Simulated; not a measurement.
# Charge state 0 of V_Sr in SrO (Fm-3m), part 2 of 2

How does the lattice of SrO (Fm-3m) respond to V_Sr at charge 0, and which states lie at the filling edge? The model is a cell of 64 host atoms with 1 Sr taken out.

Plane-wave PAW DFT, r2SCAN; relaxation and single points of a defect supercell.

So far: Set-up; Geometry, r2SCAN.

## (3) Single point on the relaxed structure

Level of this step: plane-wave PAW DFT, r2SCAN; single point of a neutral defect supercell on the structure relaxed with r2SCAN; PAW set soft_1.

Defect states can disperse in a cell of this size, so the energy is taken again at a 2×2×2 shifted mesh, on the relaxed structure. This run also reports how far each state near the gap is spread.

The sampling is now a 2×2×2 shifted mesh.

File q0.point/input.yaml:

```yaml
crystal:
  checkpoint: "../q0.relax.run"
  host: checkpoint
basis:
  ecutwfc: 500
  xc_grid: 2
hamiltonian:
  xc: r2scan
  pseudopotentials: { kind: paw, paw: { folder: soft_1 } }
kpoints:
  mp_grid: { grid: [2, 2, 2], shift: [0.5, 0.5, 0.5] }
scf:
  occupations: { method: fermi_dirac, width: 0.01 }
  max_iter: 100
output:
  forces: true
  eigenvalues: true
  charged_corrections:
    epsilon: 3.86
    static_epsilon: 21.43
    defect_position: [0.25, 0.5, 0.5]
  eigenstates: { localisation: true }
  populations: true
  band_densities: [{ bands: [v1, v1] }, { bands: [c1, c1] }]
  write_density: true
  write_potential: true
  volumetric_format: npy
checkpoint:
  read: "../q0.relax.run"
  write: "../q0.point.run"
  compress: false
  write_wavefunctions: false
  write_every: 100000
```

On the command line:

```console
$ dft run input.yaml --threads 4 --pin off --max-ram 15073MiB --backend cpu --events-out ev --progress --plain --runs-dir out
```

Numbers of over 12 decimals in the logs are rounded to 6 here.

What it wrote:

```text
[...]
crystal.checkpoint: the structure is that of <dir>, a `relax` run, at its step 5: its result, under r2scan at a charge of 0 e; 63 atoms read, 0 with a starting moment; crystal.structure_sha256 for this input is
[...]
Crystal: 63 atoms, lattice volume = 1099.279 Å³
Basis set: ecut = 500 eV, 28017 PW (Γ), exchange–correlation on 160×160×160 points (8 copies of the dense FFT grid, shifted against one another)
Bands: 314, of which v1, the nominal top of the filled ones, is band 251 counted from 1 (250 counted from 0)
Symmetry: 1 space group operations
[...]
k-points: 4 of 8 (time reversal used)
[...]
Stability of the state it starts from, as read at its close in the unpolarized treatment: not read negative (Ritz values of 1 − χ₀K, real part plus size of imaginary part, from 1.0 to 1.1, by its mixing steps under no symmetry)
[...]
SCF iter  13: F=-128502.610418 eV  HF=-128502.610418 eV  |F-HF|=2.70e-8  |Δ(HF+E_count)|=   6.81e-9  Δρ=1.40e-6  dr2=3.61e-8  dr2_τ=7.90e-10  ethr=1.99e-11  ⟨swp⟩=21.5  Hψ=12302  notcnv=0
SCF 1 converged in 13 iterations: F = -128502.610418 eV  dr2 = 3.61e-8
[...]
SCF converged after 13 iterations
Free energy (F): -128502.610418 eV
[...]
Internal energy: -128502.581711 eV  (E = F + TS)
E sigma→0 (E₀):  -128502.596065 eV
Entropy (-TS):   -0.028707 eV (-0.456 meV/atom)
Fermi energy:    6.978940 eV
[...]
--- Forces (eV/Å), atoms counted from 1 ---
  atom   1  Sr     0.00438807    -0.00402143     0.00274488
  atom   2  Sr     0.00232009     0.00496557    -0.00351469
  [... 7 atoms left out ...]
  atom  10  Sr    -0.00112982     0.00548286     0.00410538
  [... 1 atom left out ...]
  atom  12  Sr     0.00167115    -0.00792085     0.01672040
  [... 3 atoms left out ...]
  atom  16  O      0.06047930     0.00159533    -0.04028815
  [... 6 atoms left out ...]
  atom  23  O     -0.02427638     0.06264554    -0.00331686
  [... 1 atom left out ...]
  atom  25  Sr     0.02950655     0.00025789    -0.01665165
  [... 2 atoms left out ...]
  atom  28  O     -0.00183990    -0.03671791     0.05423341
  [... 1 atom left out ...]
  atom  30  O     -0.06540457     0.03227456    -0.00166489
  atom  31  O      0.03735620     0.00091905    -0.06228171
  [... 9 atoms left out ...]
  atom  41  Sr    -0.02243861     0.02755166     0.00104499
  [... 18 atoms left out ...]
  atom  60  O      0.00283692    -0.06341226     0.03621785
  [... 3 atoms left out ...]
  max |Σ_I F_I| component: 8.13e-2 eV/Å
--- Band table (eV) ---
[...]
[... further k-points left out ...]
--- Löwdin populations: 63 sites ---
  site symbol       q [e]
     0     Sr      8.3314
     1     Sr      8.3314
  [... 7 atoms left out ...]
     9     Sr      8.3211
  [... 1 atom left out ...]
    11     Sr      8.3209
  [... 3 atoms left out ...]
    15      O      7.2647
  [... 6 atoms left out ...]
    22      O      7.2648
  [... 1 atom left out ...]
    24     Sr      8.3216
  [... 2 atoms left out ...]
    27      O      7.2645
  [... 1 atom left out ...]
    29      O      7.2645
    30      O      7.2647
  [... 9 atoms left out ...]
    40     Sr      8.3216
  [... 18 atoms left out ...]
    59      O      7.2644
  [... 3 atoms left out ...]
  spilling = 0.017752 (of n_electrons = 502.000000)
--- Band densities, each state counted as filled ---
  window                                       electrons  max residual (eV)  cut levels
  bands: [v1, v1]                               2.000000             5.6e-9           0
  bands: [c1, c1]                               2.000000             5.9e-9           0
```

It took 3.2 min on 4 threads of Arm Neoverse V2, shared host; peak memory 7.5 GiB.

The column dr2 measures how far the density is from self-consistency, as an energy; F and HF (Harris–Foulkes) agree once it is small.

Under r2SCAN at a 2×2×2 shifted mesh the largest force component on this structure is 0.07 eV/Å.

States next to the filling edge at the first k-point, on the run's own zero (eigenstates.tsv). The participation number counts the atoms that a state is spread over, of 63; bands count from 0.

```tsv
spin	band	energy (eV)	occupation	participation	largest share on	share
both	246	6.875	2.00	22.8	O46	0.06
both	247	6.876	2.00	29.9	O55	0.06
both	248	6.926	1.99	32.2	O6	0.05
both	249	6.926	1.99	32.2	O6	0.04
both	250	6.975	1.20	15.5	O16	0.10
both	251	6.983	0.78	13.4	O30	0.11
both	252	11.584	0.00	56.1	Sr34	0.03
both	253	11.585	0.00	55.8	Sr34	0.03
both	254	11.594	0.00	55.9	Sr34	0.03
both	255	12.129	0.00	55.5	Sr35	0.02
both	256	12.152	0.00	55.0	Sr25	0.03
```

Valence electrons by atom (Löwdin), nearest atoms first, with the excess over far atoms of the same element, which can also hold differences between inequivalent host sites (the log counts sites from 0):

```tsv
atom	distance from the centre (Å)	electrons	excess
O16	2.77	7.265	-0.091
O28	2.77	7.264	-0.091
O30	2.77	7.265	-0.091
O23	2.78	7.265	-0.091
O60	2.78	7.264	-0.091
O31	2.78	7.265	-0.091
Sr12	3.58	8.321	-0.010
Sr10	3.58	8.321	-0.010
```

Valence density in the ac plane at fractional y = 0.500, through the centre, with atoms of Sr and O within 0.45 Å of it. It is the smooth field of the valence electrons, not physical close to the nuclei.

Ten even steps from '_' (0.0 e/Å³) to '@' (7.3 e/Å³), each cell a mean:
```
##--______..------::______--**++::____..::------..____..++
..__________..::..__________....________..::::..________..
__________________________________________________________
______________....________________________________________
::::..____..--**==..______::::::..______..----..______..::
::--::____..++@@##..____..--::--::______--%%@@--______::--
----..______::--::______..------::______::++**::______::--
::..______________________..::::..________....__________::
__________________________________________________________
__________________________________________________________
::__________________________::--..______::----::______..--
##::______________________..**@@==..__..--::::--..__..==@@
++..______________________..++##--..__..::----::..____--##
..__________________________......______..::::..________..
__________________________________________________________
..__________________________..____________________________
--::..________....______..::--::..______..::::..______..::
::--::____..==**==..____..--::--::______--%%%%--______::--
----..____..++@@**..____..------::______::****::______::--
::..________::--::________......__________....__________..
__________________________________________________________
______________..__________________________________________
--..______..::--::..______..--::..______..::--::________::
@@==..____::--::--::______==@@##::____..--::::--..____::##
```
Columns run along a (10.3 Å), rows up along c (10.3 Å). Atoms in or near the plane, at fractional coordinates: Sr at (0.00, 0.25), Sr at (0.25, 0.00), O at (0.00, 0.00), O at (0.25, 0.23), Sr at (0.00, 0.75), O at (0.98, 0.50), O at (0.25, 0.77), Sr at (0.50, 0.25), Sr at (0.75, 0.00), O at (0.50, 0.00), O at (0.75, 0.25), Sr at (0.50, 0.75), Sr at (0.75, 0.50), O at (0.52, 0.50) and more.

Electrostatic potential energy in the ac plane at fractional y = 0.500, through the centre, with atoms of Sr and O within 0.45 Å of it. With pseudopotentials it is smooth inside the atoms' cores, unlike the true potential.

Values in eV, 13 rows by 16 columns, each cell a mean:
```
 -12   10    3  -53  -75   -7   10   -4  -12    9    3  -53  -76   -8   10   -5
   7    9   10    7    6    9   10    7    7    9   10    7    6    9   10    8
 -70   -8   10  -12  -24    7    2  -51  -64   -4   10   -4  -12    9    4  -43
-112  -20    9   -3  -12    9   -2  -88 -105  -11   10  -12  -23    8    2  -75
  -3    6   11   14   14   13    8    0   -2    7   10   10    9   10    8    1
   4   13   13   14   14   13   13    8   -3    8    5  -28  -43   -1   10   -1
 -19   13   14   14   14   14   14   -5  -33   -5    0  -93 -122  -17    4  -29
   8   12   13   14   14   13   12   10    4   10    7   -9  -16    4   10    6
 -21    2   11   13   13   12    6  -14  -19    4   11    9    7   11    7  -10
-127  -24    9  -12  -23    7   -3 -102 -119  -14   10  -17  -29    6    1  -87
 -40   -1   10   -5  -13    9    5  -27  -35    1   11    3   -2   11    6  -21
   9   10    9    2    0    7   10   10    9   11    9    2    0    7   10   10
 -22    8    1  -77 -103  -13   10  -11  -23    7    1  -76 -103  -14   10  -13
```
Columns run along a (10.3 Å; values clipped at the 3rd and 97th percentile), rows up along c (10.3 Å). Atoms in or near the plane, at fractional coordinates: Sr at (0.00, 0.25), Sr at (0.25, 0.00), O at (0.00, 0.00), O at (0.25, 0.23), Sr at (0.00, 0.75), O at (0.98, 0.50), O at (0.25, 0.77), Sr at (0.50, 0.25), Sr at (0.75, 0.00), O at (0.50, 0.00), O at (0.75, 0.25), Sr at (0.50, 0.75), Sr at (0.75, 0.50), O at (0.52, 0.50) and more.

## (4) What came out

| Item | Value |
| --- | --- |
| charge | 0 |
| total moment | none, the run has no spin polarisation |
| energy over the lowest state of this charge, uncorrected | 0.42 eV |
| energy gained in the first finished relaxation of this state as set up | 1.40 eV, from the randomly displaced start |
| largest displacement from the ideal sites | 0.20 Å |
| atoms nearest to the centre | O 2.77, O 2.77, O 2.77, O 2.78, O 2.78, O 2.78 Å |
| states at the filling edge | filled in part |

In words: At charge 0 the cell relaxes by 1.40 eV from its start (a figure that depends in part on that start) in its first finished relaxation; after the last one (r2SCAN) atoms stand up to 0.20 Å from the ideal sites. place-levels (r2SCAN) holds charge 0 at 2 μB (lowest) and 0 μB (0.42 eV over the lowest), and puts (+1/0) at 0.00 eV (with band filling) and (0/−1) at 0.23 eV above the valence top, with a gap of 3.80 eV. Another run of this charge, with another spin or start, lies 0.42 eV lower under r2SCAN at a 2×2×2 shifted mesh, so this is not the ground state. The energy fell by 1.395 eV from the randomly displaced start; against the sites as typed, O16 ends farthest off, by 0.20 Å, once the mean shift is taken out. Under r2SCAN at a 2×2×2 shifted mesh, some levels at the filling edge are filled in part, under a smearing of 0.01 eV. What this leaves open: r2SCAN makes the gap too small and tends to spread out bound carriers.

[Logs are printed without paths, hosts, clocks, repeated set-up lines and the standing remarks that a program may print on its own settings, such as how far it seeks lower states.]

[Hosts, paths, dates, database ids (printed as entryN), source tags and the programs' standing remarks are cut or masked in the printed files.]

[A defect's name tells the site on which it was built; relaxed atoms can leave that site.]

[For some hosts the program warned that the k-mesh of the response run may be too coarse for force constants and the static dielectric constant; such warnings are not shown here.]
